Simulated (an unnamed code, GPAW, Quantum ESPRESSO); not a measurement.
# The (210) face of bcc Be (24-atom slab): surface electronic structure, part 3 of 7

Wanted: the bands by layer, the work function or ionisation potential, and valence spectra of the (210) face of bcc Be (24-atom slab).

unnamed code, Quantum ESPRESSO 7.5 and GPAW 26.7.0; DFT, LDA, plane-wave PAW, default files, scalar-relativistic (the session's first sound run).

So far, work function, upper face (eV): step 3 (relaxing the atoms) 4.78.

This is not the structure that Be takes at ambient pressure and room temperature (hexagonal, No. 194); it is a model or a phase of other conditions.

## (4) Bands by layer (continued)

From the Fermi level. The planar mean, electrostatic potential by z:

```tsv
z (Å)	planar mean, electrostatic potential (eV)
0.0	4.75
0.5	4.75
1.0	4.75
1.5	4.75
2.0	4.75
2.5	4.75
3.0	4.75
3.5	4.75
4.0	4.74
4.5	4.73
5.0	4.68
5.5	4.49
6.0	3.84
6.5	1.77
7.0	-3.72
7.5	-7.92
8.0	-7.27
8.5	-6.88
9.0	-7.68
9.5	-7.98
10.0	-7.94
10.5	-8.10
11.0	-8.08
11.5	-7.91
12.0	-7.92
12.5	-7.96
13.0	-8.01
13.5	-8.02
14.0	-8.03
14.5	-8.00
15.0	-7.95
15.5	-7.95
16.0	-8.11
16.5	-8.05
17.0	-7.92
17.5	-7.97
18.0	-7.46
18.5	-6.83
19.0	-7.58
19.5	-7.50
20.0	-2.26
20.5	2.47
21.0	4.06
21.5	4.55
22.0	4.69
22.5	4.73
23.0	4.74
23.5	4.75
24.0	4.75
24.5	4.75
25.0	4.75
25.5	4.75
26.0	4.75
26.5	4.75
```

Window up to 3.3 eV. Shell moments, by row:

```tsv
element	shell	occupied states an atom	centre of occupied part (eV)	rms width of occupied part (eV)	centre up to the window's top (eV)	rms width up to the window's top (eV)
Be	2s	1.249	-6.16	2.656	-4.624	3.958
Be	2p*	0.7516	-3.196	1.864	-0.9074	2.972
```

Table of broadened DOS, unweighted empty DOS by E, zero at the Fermi level; read off at these points:

```tsv
E (eV)	broadened DOS, unweighted empty DOS (states/eV/cell)
-0.93	2.5e-5
-0.82	1.7e-4
-0.72	0.00101
-0.62	0.00483
-0.53	0.0191
-0.42	0.0626
-0.33	0.171
-0.23	0.391
-0.12	0.758
-0.03	1.26
0.07	1.81
0.17	2.34
0.28	2.78
0.38	3.16
0.47	3.53
0.57	3.94
0.68	4.40
0.78	4.93
0.88	5.51
0.97	6.09
1.07	6.59
1.18	6.97
1.27	7.21
1.38	7.38
1.48	7.51
1.57	7.62
1.68	7.73
1.77	7.84
1.88	8.00
1.98	8.17
2.08	8.29
2.17	8.27
2.27	8.09
2.38	7.80
2.48	7.50
2.58	7.25
2.67	7.06
2.77	6.88
```

Recipe: projected DOS times atomic cross section and asymmetry factor (unpolarised light, 54.7° from the beam), occupied states only, Fermi edge at 300 K, a Lorentzian width of 0.1 eV growing by 0.05 eV per eV of binding energy, and a resolution of 0.15 eV. Each atom is damped by exp[−depth/(λ cos θ)], θ = 75° from the normal, λ from the universal curve. Curves are cut 10 eV under the photon energy, above any shell that the free atom's threshold puts out of reach, or at the lower edge of the window: 11.2 eV at 21.2 eV, 13.5 eV at 60 eV, 13.5 eV at 1486.7 eV, 13.5 eV at 5414.7 eV and 13.5 eV at 8047.8 eV. A star in tables and legends marks shells that hold the states left over by the projection (37.6 % of the filled ones), a stand-in for orbitals that the files don't project on. Matrix elements of the solid and inelastic losses aren't modelled, nor non-dipole terms, which matter above 3 keV.

How the area divides among the shells (%):

```tsv
shell	21.2 eV	60 eV	1486.7 eV	5414.7 eV	8047.8 eV
Be 2s	50.6	71.4	99.2	99.8	99.9
Be 2p*	49.4	28.6	0.8	0.2	0.1
```

Regions along c: top from 17.3 to 23.7 Å, middle from 11.1 to 15.8 Å. The top region's edge passes close to a layer, so the weights are only a guide.

States with weight above 0.08 nearest the zero at X of the zone, within the window kept, -8.0 to 3.1 eV (levels that the program groups as degenerate share a row):

```tsv
E (eV)	weight, total	weight, top	weight, middle
-2.95	2.00	0.67	0.27
-2.74	2.00	0.78	0.18
-2.06	2.00	0.84	0.12
0.93	2.00	0.11	1.29
1.20	2.00	0.50	0.72
1.40	2.00	0.36	0.77
1.53	2.00	0.07	1.16
1.97	2.00	0.45	0.68
2.10	2.00	0.49	0.61
3.08	2.00	0.49	0.50
```

States with weight above 0.08 nearest the zero at Γ of the zone, within the window kept, -8.0 to 3.1 eV (levels that the program groups as degenerate share a row):

```tsv
E (eV)	weight, total	weight, top	weight, middle
-2.96	1.00	0.28	0.22
-2.47	1.00	0.37	0.12
-2.03	1.00	0.39	0.11
-1.57	1.00	0.35	0.18
-0.73	1.00	0.33	0.23
0.53	1.00	0.34	0.17
1.40	1.00	0.32	0.24
2.23	1.00	0.21	0.36
2.74	1.00	0.15	0.51
2.97	1.00	0.28	0.26
```

States with weight above 0.08 nearest the zero at Y of the zone, within the window kept, -8.0 to 3.1 eV (levels that the program groups as degenerate share a row):

```tsv
E (eV)	weight, total	weight, top	weight, middle
-2.58	1.00	0.26	0.27
-1.97	1.00	0.34	0.21
-1.59	1.00	0.24	0.33
-0.82	1.00	0.33	0.20
-0.63	1.00	0.27	0.28
0.60	1.00	0.32	0.21
0.68	1.00	0.34	0.18
1.11	1.00	0.03	0.73
1.93	1.00	0.14	0.43
2.01	1.00	0.13	0.41
```

States with weight above 0.08 nearest the zero at S of the zone, within the window kept, -8.0 to 3.1 eV (levels that the program groups as degenerate share a row):

```tsv
E (eV)	weight, total	weight, top	weight, middle
-2.72	2.00	0.56	0.48
-1.41	2.00	0.51	0.56
0.17	2.00	0.50	0.57
1.02	2.00	0.06	1.42
1.46	2.00	0.24	1.09
1.51	2.00	0.24	0.64
1.84	2.00	0.52	0.63
2.15	2.00	0.41	0.62
2.77	2.00	0.59	0.44
2.89	2.00	0.49	0.70
```

The largest force component on a free atom is 0.038 eV/Å, a little over the usual target of 0.03 eV/Å. The work function differs by 0.04 eV from that of the relaxation's coarser mesh, a measure of the mesh error. At the Fermi level the DOS is 2.03 states/eV a cell.

## (5) Quantum ESPRESSO: self-consistent run

This step: DFT, LDA, plane waves, ultrasoft GBRV pseudopotentials, scalar-relativistic (Quantum ESPRESSO 7.5).

The main run's cell is run in Quantum ESPRESSO, with other potentials, to see which digits hang on the program.

The input, scf.in:

```
&control
  calculation = 'scf'
  prefix = 'pes'
  outdir = './tmp'
  pseudo_dir = './pp'
  tprnfor = .true.
/
&system
  ibrav = 0
  nat = 24
  ntyp = 1
  ecutwfc = 40.0
  ecutrho = 200.0
  occupations = 'smearing'
  nbnd = 66
  smearing = 'fd'
  degauss = 0.00367
/
&electrons
  conv_thr = 1.4e-07
  mixing_beta = 0.3
  electron_maxstep = 120
  mixing_mode = 'local-TF'
/
ATOMIC_SPECIES
Be 9.0122 be_lda_v1.4.uspp.F.UPF
CELL_PARAMETERS angstrom
 2.506241903 0.000000000 0.000000000
 0.000000000 5.604127262 0.000000000
 0.000000000 0.000000000 26.889492703
ATOMIC_POSITIONS crystal
Be 1.000000000 0.701061451 0.731401857
Be 0.500000000 0.405058928 0.718306523
Be 1.000000000 0.096748290 0.697191126
Be 0.500000000 0.804581690 0.673538950
Be 1.000000000 0.505211687 0.654112966
Be 0.500000000 0.205644797 0.634041251
Be 1.000000000 0.912502300 0.613349432
Be 0.500000000 0.616666667 0.593785974
Be 1.000000000 0.316666667 0.572944647
Be 0.500000000 0.016666667 0.552103319
Be 1.000000000 0.716666667 0.531261991
Be 0.500000000 0.416666667 0.510420664
Be 1.000000000 0.116666667 0.489579336
Be 0.500000000 0.816666667 0.468738009
Be 1.000000000 0.516666667 0.447896681
Be 0.500000000 0.216666667 0.427055353
Be 1.000000000 0.916666667 0.406214026
Be 0.500000000 0.620831034 0.386650568
Be 1.000000000 0.327688537 0.365958749
Be 0.500000000 0.028121647 0.345887034
Be 1.000000000 0.728751644 0.326461050
Be 0.500000000 0.436585044 0.302808874
Be 1.000000000 0.128274406 0.281693477
Be 0.500000000 0.832271883 0.268598143
K_POINTS automatic
14 8 1 0 0 0
```

Command:

```sh
$ OMP_NUM_THREADS=1 mpirun -n 4 pw.x -nk 4 -in scf.in > scf.out
```

Numbers of over 12 decimals in the logs are rounded to 6 here.

What it wrote:

```text
Program PWSCF v.7.5 starts

     This program is part of the open-source Quantum ESPRESSO suite
     for quantum simulation of materials; please cite
         "P. Giannozzi et al., J. Phys.:Condens. Matter 21 395502 (2009);
         "P. Giannozzi et al., J. Phys.:Condens. Matter 29 465901 (2017);
         "P. Giannozzi et al., J. Chem. Phys. 152 154105 (2020);
          URL
     in publications or presentations arising from this work. More details at

     Parallel version (MPI & OpenMP), running on       4 processor cores
     Number of MPI processes:                 4
     Threads/MPI process:                     1

     MPI processes distributed on     1 nodes
     113068 MiB available memory on the printing compute node when the environment starts

     Current dimensions of program PWSCF are:
     Max number of different atomic species (ntypx) = 10
     Max number of k-points (npk) =  40000
     Max angular momentum in pseudopotentials (lmaxx) =  4
     Message from routine setup:
     using ibrav=0 with symmetry is DISCOURAGED, use correct ibrav instead

     K-points division:     npool     =       4
     Subspace diagonalization in iterative solution of the eigenvalue problem:
     a serial algorithm will be used

     G-vector sticks info
     --------------------
     sticks:   dense  smooth     PW     G-vecs:    dense   smooth      PW
     Sum         795     645    201               121823    87309   15055

     Using Slab Decomposition

     bravais-lattice index     =            0
     lattice parameter (alat)  =       4.7361  a.u.
     unit-cell volume          =    2548.6499 (a.u.)^3
     number of atoms/cell      =           24
     number of atomic types    =            1
     number of electrons       =        96.00
     number of Kohn-Sham states=           66
     kinetic-energy cutoff     =      40.0000  Ry
     charge density cutoff     =     200.0000  Ry
     scf convergence threshold =      1.4E-07
     mixing beta               =       0.3000
     number of iterations used =            8  local-TF  mixing
     Exchange-correlation=  SLA  PZ   NOGX NOGC
                           (   1   1   0   0   0   0   0)

     celldm(1)=   4.736111  celldm(2)=   0.000000  celldm(3)=   0.000000
     celldm(4)=   0.000000  celldm(5)=   0.000000  celldm(6)=   0.000000

     crystal axes: (cart. coord. in units of alat)
               a(1) = (   1.000000   0.000000   0.000000 )
               a(2) = (   0.000000   2.236068   0.000000 )
               a(3) = (   0.000000   0.000000  10.729009 )

     reciprocal axes: (cart. coord. in units 2 pi/alat)
               b(1) = (  1.000000  0.000000  0.000000 )
               b(2) = (  0.000000  0.447214  0.000000 )
               b(3) = (  0.000000  0.000000  0.093205 )

     PseudoPot. # 1 for Be read from file:
     ./pp/be_lda_v1.4.uspp.F.UPF
     Pseudo is Ultrasoft, Zval =  4.0
     Generated by new atomic code, or converted to UPF format
     Using radial grid of  769 points,  6 beta functions with:
                l(1) =   0
                l(2) =   0
                l(3) =   0
                l(4) =   1
                l(5) =   1
                l(6) =   2
     Q(r) pseudized with 10 coefficients,  rinner =    1.000   1.000   1.000
                                                       1.000   1.000

     atomic species   valence    mass     pseudopotential
     Be                4.00     9.01220     Be( 1.00)

      2 Sym. Ops. (no inversion) found

   Cartesian axes

     site n.     atom                  positions (alat units)
         1        Be     tau(   1) = (   1.0000000   1.5676211   7.8472173  )
         2        Be     tau(   2) = (   0.5000000   0.9057393   7.7067174  )
         3        Be     tau(   3) = (   1.0000000   0.2163358   7.4801701  )
         4        Be     tau(   4) = (   0.5000000   1.7990994   7.2264057  )
         5        Be     tau(   5) = (   1.0000000   1.1296877   7.0179841  )
         6        Be     tau(   6) = (   0.5000000   0.4598357   6.8026345  )
         7        Be     tau(   7) = (   1.0000000   2.0404172   6.5806318  )
         8        Be     tau(   8) = (   0.5000000   1.3789086   6.3707352  )
         9        Be     tau(   9) = (   1.0000000   0.7080882   6.1471285  )
        10        Be     tau(  10) = (   0.5000000   0.0372678   5.9235216  )
        11        Be     tau(  11) = (   1.0000000   1.6025154   5.6999148  )
        12        Be     tau(  12) = (   0.5000000   0.9316950   5.4763081  )
        13        Be     tau(  13) = (   1.0000000   0.2608746   5.2527013  )
        14        Be     tau(  14) = (   0.5000000   1.8261222   5.0290945  )
        15        Be     tau(  15) = (   1.0000000   1.1553018   4.8054877  )
        16        Be     tau(  16) = (   0.5000000   0.4844814   4.5818809  )
        17        Be     tau(  17) = (   1.0000000   2.0497290   4.3582741  )
        18        Be     tau(  18) = (   0.5000000   1.3882204   4.1483775  )
        19        Be     tau(  19) = (   1.0000000   0.7327338   3.9263748  )
        20        Be     tau(  20) = (   0.5000000   0.0628819   3.7110252  )
        21        Be     tau(  21) = (   1.0000000   1.6295382   3.5026036  )
        22        Be     tau(  22) = (   0.5000000   0.9762338   3.2488392  )
        23        Be     tau(  23) = (   1.0000000   0.2868303   3.0222919  )
        24        Be     tau(  24) = (   0.5000000   1.8610165   2.8817920  )

     number of k points=    40  Fermi-Dirac smearing, width (Ry)=  0.0037
                       cart. coord. in units 2pi/alat
        k(    1) = (   0.0000000   0.0000000   0.0000000), wk =   0.0178571
        k(    2) = (   0.0000000   0.0559017   0.0000000), wk =   0.0357143
        k(    3) = (   0.0000000   0.1118034   0.0000000), wk =   0.0357143
        k(    4) = (   0.0000000   0.1677051   0.0000000), wk =   0.0357143
        k(    5) = (   0.0000000  -0.2236068   0.0000000), wk =   0.0178571
        k(    6) = (   0.0714286   0.0000000   0.0000000), wk =   0.0357143
        k(    7) = (   0.0714286   0.0559017   0.0000000), wk =   0.0714286
        k(    8) = (   0.0714286   0.1118034   0.0000000), wk =   0.0714286
        k(    9) = (   0.0714286   0.1677051   0.0000000), wk =   0.0714286
        k(   10) = (   0.0714286  -0.2236068   0.0000000), wk =   0.0357143
        k(   11) = (   0.1428571   0.0000000   0.0000000), wk =   0.0357143
        k(   12) = (   0.1428571   0.0559017   0.0000000), wk =   0.0714286
        k(   13) = (   0.1428571   0.1118034   0.0000000), wk =   0.0714286
        k(   14) = (   0.1428571   0.1677051   0.0000000), wk =   0.0714286
[...]
-2.4279  -1.6321  -0.8567  -0.3654   0.0780   0.5298   1.3753   2.6357
     3.5062   4.3369   4.8492   5.0727   5.6587   5.7584   5.8552   6.0438
     6.1943   6.4259   6.5249   6.5749   6.7021   6.8374   7.0510   7.2620
     7.3388   7.9659

          k = 0.0000 0.0559 0.0000 ( 10915 PWs)   bands (ev):

   -96.7816 -96.7683 -96.7501 -96.7391 -96.7073 -96.7063 -96.6942 -96.6935
   -96.5810 -96.5809 -96.5544 -96.5544 -96.4057 -96.4057 -96.3894 -96.3893
   -96.3843 -96.3843 -96.3687 -96.3687 -96.0300 -96.0300 -96.0275 -96.0275
    -9.4603  -8.8971  -8.0819  -7.0759  -6.8677  -6.3124  -5.8626  -5.4716
    -5.1716  -4.6204  -4.5128  -4.3780  -3.7763  -3.2280  -3.0280  -2.7061
    -1.8742  -1.6534  -0.9072  -0.1575   0.0377   0.4950   1.4311   2.5310
     3.4893   4.2973   4.4684   4.6054   5.1014   5.4008   5.5005   6.0795
     6.3048   6.4021   6.4953   6.6685   6.8212   6.9927   7.1197   7.3759
     7.5672   7.9958

          k = 0.0000 0.1118 0.0000 ( 10897 PWs)   bands (ev):

[...]
7.6835   8.1116

          k = 0.0000 0.1677 0.0000 ( 10882 PWs)   bands (ev):

[...]
7.7469   7.8576

          k = 0.0000-0.2236 0.0000 ( 10886 PWs)   bands (ev):

[...]
7.7717   7.8915

          k = 0.0714 0.0000 0.0000 ( 10913 PWs)   bands (ev):

[...]
7.3286   7.6560

          k = 0.0714 0.0559 0.0000 ( 10910 PWs)   bands (ev):

[...]
7.4921   7.7680

          k = 0.0714 0.1118 0.0000 ( 10883 PWs)   bands (ev):

[...]
7.6438   7.7774

          k = 0.0714 0.1677 0.0000 ( 10893 PWs)   bands (ev):

[...]
7.5579   7.6770

          k = 0.0714-0.2236 0.0000 ( 10858 PWs)   bands (ev):

[...]
7.5956   7.6882

          k = 0.1429 0.0000 0.0000 ( 10913 PWs)   bands (ev):

[...]
7.3735   7.4285

          k = 0.1429 0.0559 0.0000 ( 10894 PWs)   bands (ev):

[...]
7.4007   7.4591

          k = 0.1429 0.1118 0.0000 ( 10875 PWs)   bands (ev):

[...]
7.3545   7.4845

          k = 0.1429 0.1677 0.0000 ( 10873 PWs)   bands (ev):

[...]
7.4521   7.5107

          k = 0.1429-0.2236 0.0000 ( 10862 PWs)   bands (ev):

[...]
7.4696   7.5732

          k = 0.2143 0.0000 0.0000 ( 10867 PWs)   bands (ev):

[...]
k = 0.2143 0.0559 0.0000 ( 10885 PWs)   bands (ev):

[...]
k = 0.2143 0.1118 0.0000 ( 10882 PWs)   bands (ev):

[...]
k = 0.2143 0.1677 0.0000 ( 10865 PWs)   bands (ev):

[...]
k = 0.2143-0.2236 0.0000 ( 10834 PWs)   bands (ev):

[...]
k = 0.2857-0.2236 0.0000 ( 10904 PWs)   bands (ev):

[...]
k = 0.3571 0.0000 0.0000 ( 10904 PWs)   bands (ev):

[...]
k = 0.3571 0.0559 0.0000 ( 10896 PWs)   bands (ev):

[...]
k = 0.3571 0.1118 0.0000 ( 10892 PWs)   bands (ev):

[...]
k = 0.3571 0.1677 0.0000 ( 10883 PWs)   bands (ev):

[...]
k = 0.3571-0.2236 0.0000 ( 10890 PWs)   bands (ev):

[...]
k = 0.4286 0.0000 0.0000 ( 10886 PWs)   bands (ev):

[...]
k = 0.4286 0.0559 0.0000 ( 10895 PWs)   bands (ev):

[...]
k = 0.4286 0.1118 0.0000 ( 10901 PWs)   bands (ev):

[...]
6.0303   6.3742

          k = 0.4286 0.1677 0.0000 ( 10897 PWs)   bands (ev):

[...]
6.0987   6.1113

          k = 0.4286-0.2236 0.0000 ( 10926 PWs)   bands (ev):

[...]
5.7816   5.9420

          k =-0.5000 0.0000 0.0000 ( 10938 PWs)   bands (ev):

[...]
5.9955   5.9955

          k =-0.5000 0.0559 0.0000 ( 10902 PWs)   bands (ev):

[...]
5.8595   5.8595

          k =-0.5000 0.1118 0.0000 ( 10900 PWs)   bands (ev):

[...]
5.8098   5.8099

          k =-0.5000 0.1677 0.0000 ( 10892 PWs)   bands (ev):

[...]
5.8702   5.8703

          k =-0.5000-0.2236 0.0000 ( 10916 PWs)   bands (ev):

   -96.7702 -96.7701 -96.7426 -96.7426 -96.7015 -96.7015 -96.6958 -96.6958
   -96.5769 -96.5768 -96.5541 -96.5541 -96.4030 -96.4029 -96.3830 -96.3829
   -96.3820 -96.3820 -96.3711 -96.3711 -96.0284 -96.0284 -96.0256 -96.0255
    -4.3917  -4.3917  -4.3467  -4.3467  -3.9532  -3.9532  -3.8271  -3.8271
    -3.3048  -3.3048  -3.1378  -3.1378  -2.7041  -2.7041  -2.0295  -2.0295
    -1.4193  -1.4193  -0.6183  -0.6183   0.6985   0.6985   2.2735   2.2735
     3.1292   3.1292   3.5703   3.5703   3.6115   3.6115   3.9498   3.9498
     4.2514   4.2514   4.8769   4.8769   5.0018   5.0018   5.4991   5.4991
     5.8346   5.8346

     the Fermi energy is     2.1039 ev

!    total energy              =    -671.46339624 Ry
     estimated scf accuracy    <       0.00000011 Ry
     smearing contrib. (-TS)   =      -0.00121258 Ry
     internal energy E=F+TS    =    -671.46218367 Ry

     The total energy is F=E-TS. E is the sum of the following terms:
     one-electron contribution =   -5361.94854748 Ry
     hartree contribution      =    2581.66361829 Ry
     xc contribution           =    -115.85166568 Ry
     ewald contribution        =    2224.67441121 Ry

     convergence has been achieved in  15 iterations

     Forces acting on atoms (cartesian axes, Ry/au):

     atom    1 type  1   force =     0.00000000    0.00007913    0.00133319
     atom    2 type  1   force =     0.00000000    0.00027718   -0.00028090
     atom    3 type  1   force =     0.00000000    0.00004697   -0.00064548
     atom    4 type  1   force =     0.00000000    0.00096382   -0.00056132
     atom    5 type  1   force =     0.00000000   -0.00045941   -0.00101825
     atom    6 type  1   force =     0.00000000   -0.00035431   -0.00013209
     atom    7 type  1   force =     0.00000000    0.00103784   -0.00143588
     atom    8 type  1   force =     0.00000000   -0.00174232   -0.00715481
     atom    9 type  1   force =     0.00000000   -0.00213809   -0.00136099
     atom   10 type  1   force =     0.00000000    0.00026343   -0.00376725
     atom   11 type  1   force =     0.00000000    0.00126077    0.00303346
     atom   12 type  1   force =     0.00000000    0.00062943   -0.00010459
     atom   13 type  1   force =     0.00000000   -0.00061930    0.00010546
     atom   14 type  1   force =     0.00000000   -0.00130825   -0.00303331
     atom   15 type  1   force =     0.00000000   -0.00022763    0.00376798
     atom   16 type  1   force =     0.00000000    0.00208962    0.00136089
     atom   17 type  1   force =     0.00000000    0.00175233    0.00715366
     atom   18 type  1   force =     0.00000000   -0.00100282    0.00143622
     atom   19 type  1   force =     0.00000000    0.00038453    0.00013433
     atom   20 type  1   force =     0.00000000    0.00041523    0.00101792
     atom   21 type  1   force =     0.00000000   -0.00094860    0.00055104
     atom   22 type  1   force =     0.00000000   -0.00002476    0.00064656
     atom   23 type  1   force =     0.00000000   -0.00031451    0.00028559
     atom   24 type  1   force =     0.00000000   -0.00006027   -0.00133144

     Total force =     0.013722     Total SCF correction =     0.000556

     XML data file, charge density, pseudopotentials, collected wavefunctions

     Called by init_run:

     Called by electrons:

     Called by c_bands:

     Called by *egterg:

     Called by h_psi:

     General routines

     Parallel routines

=------------------------------------------------------------------------------=
   JOB DONE.
=------------------------------------------------------------------------------=
```

Numbers from this step:

```yaml
free_energy: -9135.7249 eV
fermi_energy: 2.104 eV
```

## (6) Quantum ESPRESSO: planar potential

pp.x writes the bare plus Hartree potential and average.x takes its planar mean, whose flat part in the vacuum is the vacuum level.

The input, pp.in:

```
&inputpp
  prefix = 'pes'
  outdir = './tmp'
  filplot = 'v.dat'
  plot_num = 11
/
```

The input, average.in:

```
1
v.dat
1.0
400
3
3.779
```

Command:

```sh
$ OMP_NUM_THREADS=1 pp.x -in pp.in > pp.out
$ OMP_NUM_THREADS=1 average.x < average.in > average.out
```

What it wrote:

```text
[banner, memory and clock lines left out]
Program POST-PROC v.7.5 starts

          URL

     ./tmp/pes.save/

     IMPORTANT: XC functional enforced from input :
     Exchange-correlation= PZ
                           (   1   1   0   0   0   0   0)
     Any further DFT definition will be discarded
     Please, verify this is what you really want

     G-vector sticks info

     negative rho (up, down):  1.846E-04 0.000E+00

     Calling punch_plot, plot_num =  11
     Writing data to file  v.dat
     Message from routine chdens:
     namelist plot not found or invalid, exiting
```

This step gave:

| Item | Value |
| --- | --- |
| work function, upper face | 4.754 eV |
| work function, lower face | 4.754 eV |

From the Fermi level. Planar mean, electrostatic potential against z:

```tsv
z (Å)	planar mean, electrostatic potential (eV)
0	4.75
1	4.75
2	4.75
3	4.75
4	4.75
5	4.69
6	3.86
7	-2.71
8	-5.80
9	-6.14
10	-6.44
11	-6.49
12	-6.34
13	-6.52
14	-6.61
15	-6.45
16	-6.47
17	-6.32
18	-5.88
19	-6.15
20	-1.69
21	4.07
22	4.70
23	4.75
24	4.75
25	4.75
26	4.75
```

[end of part 3 of 7]

[Logs are printed without paths, hosts, clocks, repeated set-up lines and the standing remarks that a program may print on its own settings, such as how far it seeks lower states.]

[Hosts, paths, dates, database ids (printed as entryN), source tags and the programs' standing remarks are cut or masked in the printed files.]

[Maps of the electrostatic potential energy from the unnamed code leave out the sawtooth potential of an applied field or a dipole correction, so their vacuum need not be flat; work functions include it.]
